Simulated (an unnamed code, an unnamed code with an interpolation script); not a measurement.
**Cs2HfF6 (P-3m1): quasiparticle bands by Wannier interpolation**

Wanted: quasiparticle gap and band widths of Cs2HfF6 (P-3m1) over the whole zone.

Method: LDA, Wannier functions and G0W0, plane waves, PAW, in the unnamed code.

## 1. Set-up

The structure is trigonal, space group P-3m1 (No. 164). Conventional cell: a = 6.390 Å, b = 6.390 Å, c = 5.000 Å, α = 90.00°, β = 90.00°, γ = 120.00°. Nearest to Cs lie 12 F at 3.13 to 3.24 Å. Nearest to Hf lie 6 F at 2.03 Å. F has 1 Hf at 2.03 Å and 4 Cs at 3.13 to 3.24 Å nearest. Farther neighbours and most contacts between anions are not listed.

The cell and positions come from the Crystallography Open Database and are kept as given unless a step says otherwise. Spin-orbit coupling is left out unless a step names it.

## 2. LDA bands

Levels along a band path, at the cheap level, show where the edges lie and whether the meshes to come will hold them.

This step: DFT, LDA, plane waves, PAW; PAW set soft_1.

input.yaml reads:

```yaml
crystal:
  lattice:
    - [6.39, 0.0, 0.0]
    - [-3.195, 5.5339023302, 0.0]
    - [0.0, 0.0, 5.0]
  atoms:
    - { symbol: Cs, position: [0.3333333333, 0.6666666667, 0.692] }
    - { symbol: Cs, position: [0.6666666667, 0.3333333333, 0.308] }
    - { symbol: Hf, position: [0.0, 0.0, 0.0] }
    - { symbol: F, position: [0.16, 0.84, 0.198] }
    - { symbol: F, position: [0.16, 0.32, 0.198] }
    - { symbol: F, position: [0.68, 0.84, 0.198] }
    - { symbol: F, position: [0.84, 0.16, 0.802] }
    - { symbol: F, position: [0.32, 0.16, 0.802] }
    - { symbol: F, position: [0.84, 0.68, 0.802] }
kpoints:
  mp_grid: { grid: [6, 6, 4] }
  band_path:
    path:
      - [[0.0, 0.0, 0.0], [0.5, 0.0, 0.0], [0.33333333, 0.33333333, 0.0], [0.0, 0.0, 0.0], [0.0, 0.0, 0.5], [0.5, 0.0, 0.5], [0.33333333, 0.33333333, 0.5], [0.0, 0.0, 0.5]]
      - [[0.5, 0.0, 0.5], [0.5, 0.0, 0.0]]
      - [[0.33333333, 0.33333333, 0.5], [0.33333333, 0.33333333, 0.0]]
    npoints: 10
hamiltonian:
  xc: lda
  pseudopotentials: { kind: paw, paw: { folder: soft_1 }, xc_functional: pbe }
scf:
  occupations: { method: fermi_dirac, width: 0.02 }
  n_extra_bands: 94
output:
  eigenvalues: true
  forces: true
  stress: true
  fatbands: true
  write_density: true
  write_potential: true
  elf: true
  volumetric_format: npy
```

Started as:

```
> dft run input.yaml --threads 2 --pin off --max-ram 92160MiB --backend cuda --events-out ev --progress --plain --runs-dir out --devices 1 --max-vram 13GiB
```

Numbers of over 12 decimals in the logs are rounded to 6 here.

The program printed:

```text
scf.n_extra_bands = 94 over 43 filled bands (N_el = 86.0): the run solves 137 bands
GPUs: using 1 of 1 available (devices: 1).
Engine: dft, x86_64-unknown-linux-gnu
Pseudopotentials: kind: paw
Pseudopotential: Cs, paw, valence charge 9, recommended cutoff 420 eV (normal), soft_1/Cs.paw
Pseudopotential: Hf, paw, valence charge 26, recommended cutoff 420 eV (normal), soft_1/Hf.paw
Pseudopotential: F, paw, valence charge 7, recommended cutoff 420 eV (normal), soft_1/F.paw
Functional definition: SPW92
  exchange = slater_x
  correlation = pw_c
device memory: the entry about to start is reckoned to put 4.5 GiB on a device that reports 53.8 GiB free (of which the cap on the GPU budget leaves the run 13.0 GiB)
GPU FFT provider: cuFFT
GPU libraries: cuBLAS 13.8.2, cuFFT 12.4.0, cuSOLVER 12.3.4
Crystal: 9 atoms, lattice volume = 176.808 Å³
Basis set: ecut = 420 eV, 3485 PW (Γ)
Bands: 137, of which v1, the nominal top of the filled ones, is band 43 counted from 1 (42 counted from 0)
Symmetry: 12 space group operations
Space group: P-3m1 (ITA 164), of the structure as read, at distance tolerance 5.6e-5 Å
k-points: 24 of 144
Non-local potential: Cs, projectors of the file, l = 0: 3, l = 1: 2, l = 2: 2, l = 3: 2
Non-local potential: Hf, projectors of the file, l = 0: 3, l = 1: 2, l = 2: 2, l = 3: 3
Non-local potential: F, projectors of the file, l = 0: 2, l = 1: 2, l = 2: 1
PAW form: soft (Blöchl's): semilocal exchange-correlation on the pseudo side does not see the compensation charge
PAW frozen core: Cs, regenerated for the run's functional, and the local potential with it (the file was generated under x = pbe(κ = 0.804, μ = 0.219515), c = pbe(β = 0.066725))
PAW frozen core: Hf, regenerated for the run's functional, and the local potential with it (the file was generated under x = pbe(κ = 0.804, μ = 0.219515), c = pbe(β = 0.066725))
PAW frozen core: F, regenerated for the run's functional, and the local potential with it (the file was generated under x = pbe(κ = 0.804, μ = 0.219515), c = pbe(β = 0.066725))
PAW one-centre angular grid: Cs, 194 points (default); XC on 64 Gauss nodes
PAW one-centre angular grid: Hf, 590 points (default); XC on 64 Gauss nodes
PAW one-centre angular grid: F, 110 points (default); XC on 64 Gauss nodes
Initial density: superposition of atomic densities (chi_scale 0.1, normalization cell, long waves kept (reshape's long-wave potential 0.00 eV rms))
Initial wavefunctions: pseudopotential atomic-orbital guess
GPU buffer pool allocated for 72900 grid points (all kernels)
GPU transforms: local potential and band sums: pruned to the plane-wave sphere, on 45×45×36
Functional: x = slater, c = lda
SCF iter   1: F=—  HF=-31283.657671 eV  |F-HF|=—  |Δ(HF+E_count)|=         —  Δρ=2.22e-1  dr2=9.50e1  ethr=3.10e-3  ⟨swp⟩=6.0  Hψ=16652  notcnv=0  defer=1091
preconditioner: auto → Resta (q_TF=auto, 2.419 Å⁻¹)  ε∞=1.7  [insulator: Δε(μ)=2.060 eV  Ē_g=28.997 eV  σ=0.020 eV  W_gap=1.00  n_scr=44 (ndim 8)  ℏωp=24.7 eV  f_vac=0.006  D(μ)=0.00/eV (n_scr^D=0)  ε∞_Penn≈1.7]
SCF iter   2: F=—  HF=-31268.381715 eV  |F-HF|=—  |Δ(HF+E_count)|=    1.53e1  Δρ=8.52e-2  dr2=1.55e1  ethr=3.10e-3  ⟨swp⟩=2.8  Hψ=5050  notcnv=0  defer=2080
SCF iter   3: F=—  HF=-31264.897213 eV  |F-HF|=—  |Δ(HF+E_count)|=    3.48e0  Δρ=2.46e-2  dr2=1.90e0  ethr=3.10e-3  ⟨swp⟩=2.0  Hψ=4705  notcnv=0  defer=2094
SCF iter   4: F=—  HF=-31264.198353 eV  |F-HF|=—  |Δ(HF+E_count)|=   6.99e-1  Δρ=1.52e-2  dr2=5.34e-1  ethr=2.21e-3  ⟨swp⟩=2.0  Hψ=4968  notcnv=0  defer=2094
SCF iter   5: F=—  HF=-31264.040840 eV  |F-HF|=—  |Δ(HF+E_count)|=   1.58e-1  Δρ=3.71e-3  dr2=4.01e-2  ethr=6.21e-4  ⟨swp⟩=3.0  Hψ=2498  notcnv=0  defer=2094
SCF iter   6: F=—  HF=-31264.026741 eV  |F-HF|=—  |Δ(HF+E_count)|=   1.41e-2  Δρ=1.16e-3  dr2=3.56e-3  ethr=4.66e-5  ⟨swp⟩=2.0  Hψ=4689  notcnv=0  defer=2094
SCF iter   7: F=—  HF=-31264.026205 eV  |F-HF|=—  |Δ(HF+E_count)|=   5.36e-4  Δρ=3.19e-4  dr2=3.79e-4  ethr=4.14e-6  ⟨swp⟩=2.0  Hψ=1702  notcnv=0  defer=2094
SCF iter   8: F=—  HF=-31264.026188 eV  |F-HF|=—  |Δ(HF+E_count)|=   1.67e-5  Δρ=8.87e-5  dr2=2.24e-5  ethr=4.41e-7  ⟨swp⟩=2.5  Hψ=1974  notcnv=0  defer=2094
SCF iter   9: F=—  HF=-31264.026257 eV  |F-HF|=—  |Δ(HF+E_count)|=   6.94e-5  Δρ=1.98e-5  dr2=1.48e-6  ethr=2.61e-8  ⟨swp⟩=2.0  Hψ=1457  notcnv=0  defer=2094
SCF iter  10: F=-31264.026257 eV  HF=-31264.026257 eV  |F-HF|=2.13e-8  |Δ(HF+E_count)|=   5.34e-7  Δρ=3.34e-6  dr2=2.71e-8  ethr=1.16e-10  ⟨swp⟩=15.5  Hψ=29013  notcnv=0
SCF 1 converged in 10 iterations: F = -31264.026257 eV  dr2 = 2.71e-8
[...]
device memory: the entry about to start is reckoned to put 3.5 GiB on a device that reports 55.1 GiB free (of which the cap on the GPU budget leaves the run 13.0 GiB)
NSCF: frozen V_eff on 93 k-points
SCF converged after 10 iterations
Free energy (F): -31264.026257 eV
Harris-Foulkes:  -31264.026257 eV  (|F-HF|=2.13e-8)
Internal energy: -31264.026257 eV  (E = F + TS)
E sigma→0 (E₀):  -31264.026257 eV
Fermi energy:    5.074721 eV
--- Per-component energies (eV) ---
  E_band       = -619.648193
  E_kinetic    = 1865.187103
  E_local      = -14980.937575  (includes V_loc(G=0)·N_el)
  E_nonlocal   = 664.562434
  E_hartree    = 6738.370847
  E_xc         = -1070.508102
  E_vxc        = -1113.486765  (∫ρ·V_xc dr)
  E_paw        = -18400.445436  (= ΣΔE_a)
  E_vpaw       = -531.734034  (= ΣTr[D̂ρ^β])
  E_aug_tail   = 0.004229  (compensation charges beyond the density's cutoff)
  E_ewald      = -6083.937474
  E_core_change = 3.677718  (= ΣΔE_core)
  E_smearing   = -0.000000  (= −TS)
  E_closure    = 0.000000  (closes the sum)
  Σ components = -31264.026257   (vs F -31264.026257, Δ=0.00e0)
--- Forces (eV/Å), atoms counted from 1 ---
  atom   1  Cs     0.00000000    -0.00000000     0.05262856
  atom   2  Cs    -0.00000000     0.00000000    -0.05262856
  atom   3  Hf    -0.00000000     0.00000000     0.00000000
  atom   4  F     -0.69675296     0.40227051     0.14691671
  atom   5  F      0.00000000    -0.80454101     0.14691671
  atom   6  F      0.69675296     0.40227051     0.14691671
  atom   7  F      0.69675296    -0.40227051    -0.14691671
  atom   8  F     -0.69675296    -0.40227051    -0.14691671
  atom   9  F     -0.00000000     0.80454101    -0.14691671
  max |Σ_I F_I| component: 2.22e-16 eV/Å
--- Stress (GPa, compression-positive) ---
       -5.770861       0.000000      -0.000000
        0.000000      -5.770861       0.000000
       -0.000000       0.000000      -2.316088
  P = ⅓ Tr σ = -4.6193 GPa (-46.193 kbar)
--- Band table (eV; the first three rows and the last of 24) ---
  k-point 0: bands = [... 39 lower, 1.7860, 1.7860, 1.8126, 1.8318, 8.2371, 9.1902, 9.1902, 9.6122, ... 90 higher]
  k-point 1: bands = [... 39 lower, 1.6853, 1.7759, 1.7759, 1.7957, 8.6032, 9.2449, 9.2449, 10.0140, ... 90 higher]
  k-point 2: bands = [... 39 lower, 1.6971, 1.7278, 1.7278, 1.7563, 8.9856, 9.2997, 9.2997, 10.5566, ... 90 higher]
  k-point 23: bands = [... 39 lower, 1.6132, 1.7423, 1.7477, 1.7477, 9.0991, 9.3897, 9.3897, 11.1969, ... 90 higher]
```

Elapsed: 21 s, on 1 × NVIDIA H100 80GB HBM3 (shared by 6 runs) with 2 threads of AMD EPYC 7R13 (Zen 3), shared host; peak memory 1.2 GiB; 33 s of CPU time.

The column dr2 measures how far the density is from self-consistency, as an energy; F and HF (Harris–Foulkes) agree once it is small.

This step gave:

```yaml
pressure: -4.619 GPa
filled_bands: 43
gap: 6.382 eV
valence_top_at: k = (0.100, 0.100, 0.000)
conduction_bottom_at: Γ
least_direct_gap: 6.405 eV
```

The gap is indirect, with the least direct gap 0.02 eV higher. The pressure of -5 GPa says that this functional would shrink the cell; it is kept.

Electronic bands along the path, in eV, zero at the top of the highest nominally filled band:

| point | band 40 | band 41 | band 42 | band 43 | band 44 | band 45 | band 46 | band 47 |
| --- | --- | --- | --- | --- | --- | --- | --- | --- |
| Γ | -0.07 | -0.07 | -0.04 | -0.02 | 6.38 | 7.34 | 7.34 | 7.76 |
| halfway | -0.18 | -0.08 | -0.06 | -0.01 | 6.59 | 7.41 | 7.47 | 8.16 |
| M | -0.15 | -0.15 | -0.11 | -0.11 | 6.73 | 7.49 | 7.60 | 9.06 |
| halfway | -0.20 | -0.13 | -0.11 | -0.10 | 6.73 | 7.51 | 7.59 | 9.04 |
| K | -0.24 | -0.12 | -0.12 | -0.11 | 6.74 | 7.56 | 7.56 | 9.02 |
| halfway | -0.18 | -0.10 | -0.08 | -0.02 | 6.63 | 7.44 | 7.49 | 8.30 |
| Γ | -0.07 | -0.07 | -0.04 | -0.02 | 6.38 | 7.34 | 7.34 | 7.76 |
| halfway | -0.17 | -0.08 | -0.08 | -0.06 | 6.75 | 7.39 | 7.39 | 8.16 |
| A | -0.16 | -0.13 | -0.13 | -0.10 | 7.13 | 7.44 | 7.44 | 8.70 |
| halfway | -0.18 | -0.14 | -0.13 | -0.07 | 7.17 | 7.46 | 7.51 | 8.83 |
| L | -0.21 | -0.18 | -0.15 | -0.04 | 7.22 | 7.49 | 7.56 | 9.07 |
| halfway | -0.20 | -0.16 | -0.14 | -0.06 | 7.23 | 7.50 | 7.56 | 9.16 |
| H | -0.24 | -0.11 | -0.11 | -0.11 | 7.24 | 7.53 | 7.53 | 9.34 |
| halfway | -0.18 | -0.15 | -0.10 | -0.09 | 7.18 | 7.47 | 7.52 | 8.89 |
| A | -0.16 | -0.13 | -0.13 | -0.10 | 7.13 | 7.44 | 7.44 | 8.70 |
| jump to L | -0.21 | -0.18 | -0.15 | -0.04 | 7.22 | 7.49 | 7.56 | 9.07 |
| halfway | -0.23 | -0.11 | -0.08 | -0.07 | 6.94 | 7.49 | 7.58 | 8.97 |
| M | -0.15 | -0.15 | -0.11 | -0.11 | 6.73 | 7.49 | 7.60 | 9.06 |
| jump to H | -0.24 | -0.11 | -0.11 | -0.11 | 7.24 | 7.53 | 7.53 | 9.34 |
| halfway | -0.25 | -0.12 | -0.10 | -0.10 | 6.96 | 7.55 | 7.55 | 9.13 |
| K | -0.24 | -0.12 | -0.12 | -0.11 | 6.74 | 7.56 | 7.56 | 9.02 |

ELF in the ac plane at fractional y = 0.320, with atoms of Cs and F within 0.2 Å of it. It is the smooth field of the valence electrons, not physical close to the nuclei.

Values, 8 rows by 16 columns, each cell a mean:
```
0.14 0.05 0.08 0.07 0.07 0.23 0.40 0.34 0.12 0.02 0.03 0.03 0.04 0.21 0.40 0.35
0.33 0.06 0.02 0.03 0.15 0.46 0.64 0.58 0.29 0.04 0.01 0.01 0.11 0.43 0.63 0.60
0.13 0.03 0.02 0.02 0.06 0.22 0.35 0.26 0.08 0.06 0.12 0.10 0.05 0.15 0.32 0.32
0.01 0.01 0.02 0.02 0.01 0.02 0.03 0.09 0.36 0.65 0.78 0.75 0.56 0.24 0.05 0.03
0.08 0.27 0.38 0.36 0.20 0.03 0.06 0.54 0.85 0.85 0.69 0.75 0.87 0.79 0.32 0.02
0.42 0.75 0.76 0.77 0.68 0.22 0.07 0.63 0.88 0.73 0.22 0.39 0.84 0.85 0.37 0.05
0.54 0.79 0.64 0.72 0.76 0.32 0.03 0.35 0.80 0.87 0.81 0.84 0.87 0.68 0.15 0.07
0.16 0.49 0.66 0.62 0.36 0.08 0.03 0.04 0.20 0.49 0.66 0.62 0.38 0.12 0.04 0.03
```
Columns run along a (6.4 Å), rows up along c (5.0 Å). Atoms in or near the plane, at fractional coordinates: Cs at (0.67, 0.31), F at (0.16, 0.20).

Valence density in the ac plane at fractional y = 0.320, with atoms of Cs and F within 0.2 Å of it. It is the smooth field of the valence electrons, not physical close to the nuclei.

Ten steps, logarithmic in the rise over the least value, from '_' (0 e/Å³) to '@' (10 e/Å³), each cell a mean:
```
::::::::::::::::::::::::::::::::::::
::::::::::::------::::::::::::------
--::::::::::------::::::::::::------
::::::::::::------::::::::::::------
::::::::::::::::::::::::::::::::::::
::::::::::::::::::::::----::::::::::
::::::::::::::::::--========--::::::
::::::::::::::::::==++++++++==--::::
::----==--::::::--==++====++++--::::
--++####++--::::--++++::__++++==::::
--**@@@@##==::::--==++====++++--::::
--**@@@@##==::::::--++++++++==--::::
--++**##++--::::::::--====----::::::
::----==--::::::::::::::::::::::::::
```
Columns run along a (6.4 Å), rows up along c (5.0 Å). Atoms in or near the plane, at fractional coordinates: Cs at (0.67, 0.31), F at (0.16, 0.20).

[end of part 1 of 3]

[Paths, hosts, dates, memory and timing lines, banners, echoed tables and standing remarks are left out of the program output.]

[Logs are printed without paths, hosts, clocks, repeated set-up lines and the standing remarks that a program may print on its own settings, such as how far it seeks lower states.]

[Runs of the session that timed out or met a known fault of the program may be left out.]

[Hosts, paths, dates, database ids (printed as entryN), source tags and the programs' standing remarks are cut or masked in the printed files.]
